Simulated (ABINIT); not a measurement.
**Zero-point renormalisation of the gap of SiC (Moissanite 3C) by perturbation theory**

How far do phonons shift the band edges of SiC (Moissanite 3C), and how fast does the sum over wavevectors converge?

Calculated with ABINIT 10.8.3; DFT PBE, scalar-relativistic, plane waves, PseudoDojo norm-conserving pseudopotentials.

## (1) The structure

Symmetry: F-43m, No. 216, cubic system. The conventional cell has a = 4.358 Å, b = 4.358 Å, c = 4.358 Å, α = 90.00°, β = 90.00°, γ = 90.00°. Nearest to Si lie 4 C at 1.89 Å. Nearest to C lie 4 Si at 1.89 Å. Farther neighbours are not listed.

## (2) Ground state

The ground state, with its potential written out for the Sternheimer part of the self-energy.

gs.abi

```
# ground state
tolvrs 1.0d-16
prtden 1
prtwf 1

# basis, mesh and filling
ecut 41.0
ngkpt 8 8 8
nshiftk 1
shiftk 0.0 0.0 0.0
istwfk *1
occopt 1
nband 4
nstep 100
diemac 9.0
prtebands 0
prtgsr 0

# cell and atoms
acell 3*1.0 Angstrom
rprim 
    -2.179 0.0 2.179
    0.0 2.179 2.179
    -2.179 2.179 0.0
ntypat 2
znucl 14 6
natom 2
typat 1 2
xred 
    0.0 0.0 0.0
    0.25 0.25 0.25
pp_dirpath "./pseudo"
pseudos "Si.upf, C.upf"

prtpot 1
```

Run with:

```sh
OMP_NUM_THREADS=1 mpirun -n 5 abinit gs.abi > gs.log
```

Numbers of over 12 decimals in the logs are rounded to 6 here.

Log:

```text
- input  file    -> gs.abi
- output file    -> gs.abo
- root for input  files -> gsi
- root for output files -> gso

 Symmetries : space group F-4 3 m (#216); Bravais cF (face-center cubic)
================================================================================
 Values of the parameters that define the memory need of the present run
     intxc =       0    ionmov =       0      iscf =       7    lmnmax =       6
     lnmax =       6     mgfft =      36  mpssoang =       3    mqgrid =    3001
[...]
0.04688    0.09375    0.04688    0.02344    0.01172
           xangst      0.0000000000E+00  0.0000000000E+00  0.0000000000E+00
[...]
xcart      0.0000000000E+00  0.0000000000E+00  0.0000000000E+00
                      -2.0588566142E+00  2.0588566142E+00  2.0588566142E+00
             xred      0.0000000000E+00  0.0000000000E+00  0.0000000000E+00
                       2.5000000000E-01  2.5000000000E-01  2.5000000000E-01
            znucl       14.00000    6.00000

================================================================================
[key lines of the parts left out:]
pressure_GPa:   3.2364E+00
```

Wall time 6.8 s (5 MPI ranks of Intel Xeon at 2.80GHz (Skylake/Cascade Lake), shared host); peak memory 0.08 GiB; 32 s of CPU time.

This step gave:

| Quantity | Value |
| --- | --- |
| free energy | -279.4587 eV |
| volume per atom | 10.35 Å³ |
| pressure | 3.236 GPa |

At 3.2 GPa the cell is away from the equilibrium volume of this level: left free, it would expand.

## (3) Linear response on the coarse mesh

Phonons and first-order potentials on the 4×4×4 mesh, with the field response for the long-range dipole terms.

dfpt.abi

```
ndtset 9

# common to the responses
getwfk_filepath "gso_WFK"
nqpt 1
kptopt 3
rfphon 1
rfatpol 1 2
rfdir 1 1 1
tolvrs 1.0d-08
prtpot 1
prtwf 0
prepgkk 0

# d/dk
qpt1 0.0 0.0 0.0
kptopt1 2
rfphon1 0
rfelfd1 2
iscf1 -3
tolvrs1 0.0
tolwfr1 1.0d-18
prtwf1 1
prtpot1 0

# zone centre: displacements and field
qpt2 0.0 0.0 0.0
kptopt2 2
rfelfd2 3
getddk2 1

# the other wavevectors
qpt3 0.25 0.0 0.0
qpt4 0.5 0.0 0.0
qpt5 0.25 0.25 0.0
qpt6 0.5 0.25 0.0
qpt7 -0.25 0.25 0.0
qpt8 0.5 0.5 0.0
qpt9 -0.25 0.5 0.25
getwfq_filepath3 "gso_WFK"
getwfq_filepath4 "gso_WFK"
getwfq_filepath5 "gso_WFK"
getwfq_filepath6 "gso_WFK"
getwfq_filepath7 "gso_WFK"
getwfq_filepath8 "gso_WFK"
getwfq_filepath9 "gso_WFK"

# basis, mesh and filling
ecut 41.0
ngkpt 8 8 8
nshiftk 1
shiftk 0.0 0.0 0.0
istwfk *1
occopt 1
nband 4
nstep 100
diemac 9.0
prtebands 0
prtgsr 0

# cell and atoms
acell 3*1.0 Angstrom
rprim 
    -2.179 0.0 2.179
    0.0 2.179 2.179
    -2.179 2.179 0.0
ntypat 2
znucl 14 6
natom 2
typat 1 2
xred 
    0.0 0.0 0.0
    0.25 0.25 0.25
pp_dirpath "./pseudo"
pseudos "Si.upf, C.upf"
```

Run with:

```sh
OMP_NUM_THREADS=1 mpirun -n 5 abinit dfpt.abi > dfpt.log
```

Log:

```text
- input  file    -> dfpt.abi
- output file    -> dfpt.abo
- root for input  files -> dfpti
- root for output files -> dfpto

 DATASET    1 : space group F-4 3 m (#216); Bravais cF (face-center cubic)
================================================================================
 Values of the parameters that define the memory need for DATASET  1 (RF).
     intxc =       0      iscf =      -3    lmnmax =       6     lnmax =       6
     mgfft =      36  mpssoang =       3    mqgrid =    3001     natom =       2
[...]
[...]
                       outvars : Printing only first  50 k-points.
           xangst      0.0000000000E+00  0.0000000000E+00  0.0000000000E+00
[...]
xcart      0.0000000000E+00  0.0000000000E+00  0.0000000000E+00
                      -2.0588566142E+00  2.0588566142E+00  2.0588566142E+00
             xred      0.0000000000E+00  0.0000000000E+00  0.0000000000E+00
                       2.5000000000E-01  2.5000000000E-01  2.5000000000E-01
            znucl       14.00000    6.00000

================================================================================
```

Wall time 29 min (5 MPI ranks); peak memory 0.14 GiB.

ε∞:

```
7.06 0.00 0.00
0.00 7.06 0.00
0.00 0.00 7.06
```

The ε∞ is isotropic, 7.06.

## (4) Bands for the sum

The sum over wavevectors needs wavefunctions at k + q, with a few empty bands.

nscf4_14.abi

```
# bands on the mesh of the sum
iscf -2
getden_filepath "gso_DEN"
tolwfr 1.0d-16
nbdbuf 4
prtwf 1

# basis, mesh and filling
ecut 41.0
ngkpt 4 4 4
nshiftk 1
shiftk 0.0 0.0 0.0
istwfk *1
occopt 1
nband 18
nstep 100
diemac 9.0
prtebands 0
prtgsr 0

# cell and atoms
acell 3*1.0 Angstrom
rprim 
    -2.179 0.0 2.179
    0.0 2.179 2.179
    -2.179 2.179 0.0
ntypat 2
znucl 14 6
natom 2
typat 1 2
xred 
    0.0 0.0 0.0
    0.25 0.25 0.25
pp_dirpath "./pseudo"
pseudos "Si.upf, C.upf"
```

Run with:

```sh
OMP_NUM_THREADS=1 mpirun -n 5 abinit nscf4_14.abi > nscf4_14.log
```

Log:

```text
- input  file    -> nscf4_14.abi
- output file    -> nscf4_14.abo
- root for input  files -> nscf4_14i
- root for output files -> nscf4_14o

 Symmetries : space group F-4 3 m (#216); Bravais cF (face-center cubic)
================================================================================
 Values of the parameters that define the memory need of the present run
     intxc =       0    ionmov =       0      iscf =      -2    lmnmax =       6
     lnmax =       6     mgfft =      36  mpssoang =       3    mqgrid =    3001
[...]
typat      1  2
              wtk        0.01563    0.12500    0.06250    0.09375    0.37500    0.18750
                         0.04688    0.09375
           xangst      0.0000000000E+00  0.0000000000E+00  0.0000000000E+00
[...]
xcart      0.0000000000E+00  0.0000000000E+00  0.0000000000E+00
                      -2.0588566142E+00  2.0588566142E+00  2.0588566142E+00
             xred      0.0000000000E+00  0.0000000000E+00  0.0000000000E+00
                       2.5000000000E-01  2.5000000000E-01  2.5000000000E-01
            znucl       14.00000    6.00000

================================================================================
```

Elapsed: 24 s, on 5 MPI ranks; peak memory 0.07 GiB; 43 s of CPU time.

Numbers from this step:

```yaml
gap_on_the_mesh_of_this_run: 1.362 eV
```

## (5) The electron–phonon self-energy, k-mesh 4×4×4, fine mesh 4×4×4

The Fan–Migdal and Debye–Waller terms at the band edges. High empty bands enter by the Sternheimer equation, and the divergence of polar coupling at the zone centre is integrated analytically.

eph_q4.abi

```
# electron-phonon self-energy
optdriver 7
eph_task 4
getddb_filepath "merged_DDB"
getdvdb_filepath "merged_DVDB"
getwfk_filepath "nscf4_14o_WFK"
getpot_filepath "gso_POT"
ddb_ngqpt 4 4 4
eph_ngqpt_fine 4 4 4
eph_stern 1
eph_intmeth 1
zcut 0.01 eV
tmesh 0.0 100.0 9
gw_qprange 0
symsigma 1
eph_frohl_ntheta 12
nfreqsp 241
freqspmax 2.4 eV
prtphdos 0
mixprec 1
boxcutmin 1.1
tolwfr 1.0d-14

# basis, mesh and filling
ecut 41.0
ngkpt 4 4 4
nshiftk 1
shiftk 0.0 0.0 0.0
istwfk *1
occopt 1
nband 14
nstep 100
diemac 9.0
prtebands 0
prtgsr 0

# cell and atoms
acell 3*1.0 Angstrom
rprim 
    -2.179 0.0 2.179
    0.0 2.179 2.179
    -2.179 2.179 0.0
ntypat 2
znucl 14 6
natom 2
typat 1 2
xred 
    0.0 0.0 0.0
    0.25 0.25 0.25
pp_dirpath "./pseudo"
pseudos "Si.upf, C.upf"
```

mrgddb.in

```
merged_DDB
merged
8
dfpto_DS2_DDB
dfpto_DS3_DDB
dfpto_DS4_DDB
dfpto_DS5_DDB
dfpto_DS6_DDB
dfpto_DS7_DDB
dfpto_DS8_DDB
dfpto_DS9_DDB
```

mrgdv.in

```
merged_DVDB
merged
28
dfpto_DS2_POT1
dfpto_DS2_POT4
dfpto_DS3_POT1
dfpto_DS3_POT2
dfpto_DS3_POT4
dfpto_DS3_POT5
dfpto_DS4_POT1
dfpto_DS4_POT2
dfpto_DS4_POT4
dfpto_DS4_POT5
dfpto_DS5_POT1
dfpto_DS5_POT4
dfpto_DS6_POT1
dfpto_DS6_POT2
dfpto_DS6_POT3
dfpto_DS6_POT4
dfpto_DS6_POT5
dfpto_DS6_POT6
dfpto_DS7_POT1
dfpto_DS7_POT3
dfpto_DS7_POT4
dfpto_DS7_POT6
dfpto_DS8_POT1
dfpto_DS8_POT4
dfpto_DS9_POT1
dfpto_DS9_POT2
dfpto_DS9_POT4
dfpto_DS9_POT5
```

Run with:

```sh
OMP_NUM_THREADS=1 mpirun -n 5 abinit eph_q4.abi > eph_q4.log
```

Log:

```text
- input  file    -> eph_q4.abi
- output file    -> eph_q4.abo
- root for input  files -> eph_q4i
- root for output files -> eph_q4o

 Symmetries : space group F-4 3 m (#216); Bravais cF (face-center cubic)
================================================================================
 Values of the parameters that define the memory need of the present run
     intxc =       0    ionmov =       0      iscf =       7    lmnmax =       6
     lnmax =       6     mgfft =      20  mpssoang =       3    mqgrid =    3001
[...]
tolwfr      1.00000000E-14
            tmesh      0.00000000E+00  1.00000000E+02  9.00000000E+00
            typat      1  2
           xangst      0.0000000000E+00  0.0000000000E+00  0.0000000000E+00
[...]
xcart      0.0000000000E+00  0.0000000000E+00  0.0000000000E+00
                      -2.0588566142E+00  2.0588566142E+00  2.0588566142E+00
             xred      0.0000000000E+00  0.0000000000E+00  0.0000000000E+00
                       2.5000000000E-01  2.5000000000E-01  2.5000000000E-01
             zcut      3.67493222E-04 Hartree
            znucl       14.00000    6.00000

================================================================================
```

Elapsed: 25 s, on 5 MPI ranks; peak memory 0.08 GiB; 35 s of CPU time.

This step gave:

```yaml
kohn_sham_gap: 1.362 eV
zero_point_shift_linearised: -205 meV
zero_point_shift_on_the_mass_shell: -280 meV
vbm_k: 0, 0, 0
cbm_k: 0.5, 0.5, 0
valence_shift: 141 meV, on the mass shell, 0 K
conduction_shift: -139 meV, on the mass shell, 0 K
z_of_the_valence_top: 0.796
z_of_the_conduction_bottom: 0.662
gap_shift_at_300_k: -297 meV
```

Bands 1 to 4 are filled; E_QP and Z are left blank where the level sits near a pole and the linearised equation fails. Self energy, by row:

| T (K) | k1 | k2 | k3 | band | E_KS (eV) | E_QP (eV) | E_QP - E_KS (eV) | Re Sigma(E_KS) (eV) | Im Sigma(E_KS) (eV) | Z | Fan-Migdal (eV) | Debye-Waller (eV) |
| --- | --- | --- | --- | --- | --- | --- | --- | --- | --- | --- | --- | --- |
| 0 | 0 | 0 | 0 | 2 | 6.834 | 6.947 | 0.113 | 0.141 | -0.001 | 0.796 | -1.271 | 1.413 |
| 0 | 0 | 0 | 0 | 3 | 6.834 | 6.947 | 0.113 | 0.141 | -0.001 | 0.796 | -1.271 | 1.413 |
| 0 | 0 | 0 | 0 | 4 | 6.834 | 6.947 | 0.113 | 0.141 | -0.001 | 0.796 | -1.271 | 1.413 |
| 0 | 0 | 0 | 0 | 5 | 13.06 | 12.97 | -0.085 | -0.131 | -0.006 | 0.646 | -0.388 | 0.257 |
| 300 | 0 | 0 | 0 | 2 | 6.834 | 6.955 | 0.12 | 0.153 | -0.001 | 0.783 | -1.628 | 1.781 |
| 300 | 0 | 0 | 0 | 3 | 6.834 | 6.955 | 0.12 | 0.153 | -0.001 | 0.783 | -1.628 | 1.781 |
| 300 | 0 | 0 | 0 | 4 | 6.834 | 6.955 | 0.12 | 0.153 | -0.001 | 0.783 | -1.628 | 1.781 |
| 300 | 0 | 0 | 0 | 5 | 13.06 | 12.96 | -0.094 | -0.155 | -0.008 | 0.607 | -0.48 | 0.325 |
| 600 | 0 | 0 | 0 | 2 | 6.834 | 6.973 | 0.139 | 0.191 | -0.001 | 0.727 | -2.508 | 2.699 |
| 600 | 0 | 0 | 0 | 3 | 6.834 | 6.973 | 0.139 | 0.191 | -0.001 | 0.727 | -2.508 | 2.699 |
| 600 | 0 | 0 | 0 | 4 | 6.834 | 6.973 | 0.139 | 0.191 | -0.001 | 0.727 | -2.508 | 2.699 |
| 600 | 0 | 0 | 0 | 5 | 13.06 | - | - | -0.223 | -0.023 | - | -0.717 | 0.494 |
| 0 | 0.5 | 0.5 | 0 | 3 | 3.643 | 3.725 | 0.081 | 0.099 | -0.002 | 0.82 | -0.767 | 0.866 |
| 0 | 0.5 | 0.5 | 0 | 4 | 3.643 | 3.725 | 0.081 | 0.099 | -0.002 | 0.82 | -0.767 | 0.866 |
| 0 | 0.5 | 0.5 | 0 | 5 | 8.196 | 8.105 | -0.092 | -0.139 | -0.005 | 0.662 | -0.207 | 0.069 |
| 300 | 0.5 | 0.5 | 0 | 3 | 3.643 | 3.73 | 0.086 | 0.11 | -0.002 | 0.786 | -0.986 | 1.095 |
| 300 | 0.5 | 0.5 | 0 | 4 | 3.643 | 3.73 | 0.086 | 0.11 | -0.002 | 0.786 | -0.986 | 1.095 |
| 300 | 0.5 | 0.5 | 0 | 5 | 8.196 | 8.105 | -0.092 | -0.144 | -0.006 | 0.638 | -0.239 | 0.096 |
| 600 | 0.5 | 0.5 | 0 | 3 | 3.643 | 3.736 | 0.093 | 0.138 | -0.005 | 0.673 | -1.526 | 1.664 |
| 600 | 0.5 | 0.5 | 0 | 4 | 3.643 | 3.736 | 0.093 | 0.138 | -0.005 | 0.673 | -1.526 | 1.664 |
| 600 | 0.5 | 0.5 | 0 | 5 | 8.196 | 8.108 | -0.088 | -0.159 | -0.008 | 0.553 | -0.315 | 0.155 |

Non-adiabatic Allen-Heine-Cardona theory, fixed cell. Table of shift of the fundamental gap, on the mass shell by temperature:

| temperature (K) | shift of the fundamental gap, on the mass shell (meV) |
| --- | --- |
| 0 | -280 |
| 100 | -281 |
| 200 | -286 |
| 300 | -297 |
| 400 | -312 |
| 500 | -331 |
| 600 | -350 |
| 700 | -370 |
| 800 | -392 |

## (6) Self-energy, k-mesh 8×8×8, fine mesh 8×8×8

A denser mesh for the sum, with the potentials interpolated from the coarse one.

eph_q8.abi, as its differences from eph_q4.abi of step 5:

```diff
@@ -5,6 +5,6 @@
 getdvdb_filepath "merged_DVDB"
-getwfk_filepath "nscf4_14o_WFK"
+getwfk_filepath "nscf8_14o_WFK"
 getpot_filepath "gso_POT"
 ddb_ngqpt 4 4 4
-eph_ngqpt_fine 4 4 4
+eph_ngqpt_fine 8 8 8
 eph_stern 1
@@ -25,3 +25,3 @@
 ecut 41.0
-ngkpt 4 4 4
+ngkpt 8 8 8
 nshiftk 1
```

Run with:

```sh
OMP_NUM_THREADS=1 mpirun -n 5 abinit eph_q8.abi > eph_q8.log
```

Log:

```text
- input  file    -> eph_q8.abi
- output file    -> eph_q8.abo
- root for input  files -> eph_q8i
- root for output files -> eph_q8o

 Symmetries : space group F-4 3 m (#216); Bravais cF (face-center cubic)
================================================================================
 Values of the parameters that define the memory need of the present run
     intxc =       0    ionmov =       0      iscf =       7    lmnmax =       6
     lnmax =       6     mgfft =      20  mpssoang =       3    mqgrid =    3001
[...]
tolwfr      1.00000000E-14
            tmesh      0.00000000E+00  1.00000000E+02  9.00000000E+00
            typat      1  2
           xangst      0.0000000000E+00  0.0000000000E+00  0.0000000000E+00
[...]
xcart      0.0000000000E+00  0.0000000000E+00  0.0000000000E+00
                      -2.0588566142E+00  2.0588566142E+00  2.0588566142E+00
             xred      0.0000000000E+00  0.0000000000E+00  0.0000000000E+00
                       2.5000000000E-01  2.5000000000E-01  2.5000000000E-01
             zcut      3.67493222E-04 Hartree
            znucl       14.00000    6.00000

================================================================================
```

It took 31 s on 5 MPI ranks; peak memory 0.1 GiB.

Numbers from this step:

```yaml
zero_point_shift_linearised: -174 meV
zero_point_shift_on_the_mass_shell: -197 meV
valence_shift: 119 meV, on the mass shell, 0 K
conduction_shift: -78 meV, on the mass shell, 0 K
z_of_the_valence_top: 0.864
z_of_the_conduction_bottom: 0.914
gap_shift_at_300_k: -220 meV
```

Bands 1 to 4 are filled; E_QP and Z are left blank where the level sits near a pole and the linearised equation fails. Self energy, by row:

```
T (K)   k1   k2  k3  band  E_KS (eV)  E_QP (eV)  E_QP - E_KS (eV)  Re Sigma(E_KS) (eV)  Im Sigma(E_KS) (eV)      Z  Fan-Migdal (eV)  Debye-Waller (eV)
    0    0    0   0     2      6.834      6.937             0.103                0.119               -0.001  0.864           -1.321               1.44
    0    0    0   0     3      6.834      6.937             0.103                0.119               -0.001  0.864           -1.321               1.44
    0    0    0   0     4      6.834      6.937             0.103                0.119               -0.001  0.864           -1.321               1.44
    0    0    0   0     5      13.06      12.95            -0.109               -0.153               -0.004   0.71           -0.415              0.262
  300    0    0   0     2      6.834      6.946             0.112                0.135               -0.002  0.829           -1.748              1.883
  300    0    0   0     3      6.834      6.946             0.112                0.135               -0.002  0.829           -1.748              1.883
  300    0    0   0     4      6.834      6.946             0.112                0.135               -0.002  0.829           -1.748              1.883
  300    0    0   0     5      13.06      12.93            -0.125               -0.186               -0.007  0.672            -0.53              0.344
  600    0    0   0     2      6.834      6.965              0.13                0.186               -0.004  0.701           -2.713              2.899
  600    0    0   0     3      6.834      6.965              0.13                0.186               -0.004  0.701           -2.713              2.899
  600    0    0   0     4      6.834      6.965              0.13                0.186               -0.004  0.701           -2.713              2.899
  600    0    0   0     5      13.06      12.88            -0.181               -0.271               -0.021  0.668           -0.801              0.531
    0  0.5  0.5   0     3      3.643          -                 -                0.029               -0.039      -           -0.854              0.883
    0  0.5  0.5   0     4      3.643          -                 -                0.029               -0.039      -           -0.854              0.883
    0  0.5  0.5   0     5      8.196      8.125            -0.071               -0.078               -0.001  0.914           -0.149              0.071
  300  0.5  0.5   0     3      3.643          -                 -                0.031               -0.044      -           -1.128              1.159
  300  0.5  0.5   0     4      3.643          -                 -                0.031               -0.044      -           -1.128              1.159
  300  0.5  0.5   0     5      8.196       8.12            -0.077               -0.085               -0.001  0.903           -0.187              0.102
  600  0.5  0.5   0     3      3.643          -                 -                 0.04               -0.059      -           -1.748              1.787
  600  0.5  0.5   0     4      3.643          -                 -                 0.04               -0.059      -           -1.748              1.787
  600  0.5  0.5   0     5      8.196      8.105            -0.092               -0.106               -0.002  0.865           -0.274              0.168
```

Non-adiabatic Allen-Heine-Cardona theory, fixed cell. The shift of the fundamental gap, on the mass shell by temperature:

```
temperature (K)  shift of the fundamental gap, on the mass shell (meV)
              0                                                   -197
            100                                                   -198
            200                                                   -205
            300                                                   -220
            400                                                   -240
            500                                                   -265
            600                                                   -292
            700                                                   -321
            800                                                   -350
```

On the mass shell the zero-point shift moves by +83 meV from the mesh before.

(Part 1 of 3 ends here.)

[Launcher and loader lines and one remark on files are left out of these logs.]

[Logs are printed without paths, hosts, clocks, repeated set-up lines and the standing remarks that a program may print on its own settings, such as how far it seeks lower states.]

[Hosts, paths, dates, database ids (printed as entryN), source tags and the programs' standing remarks are cut or masked in the printed files.]
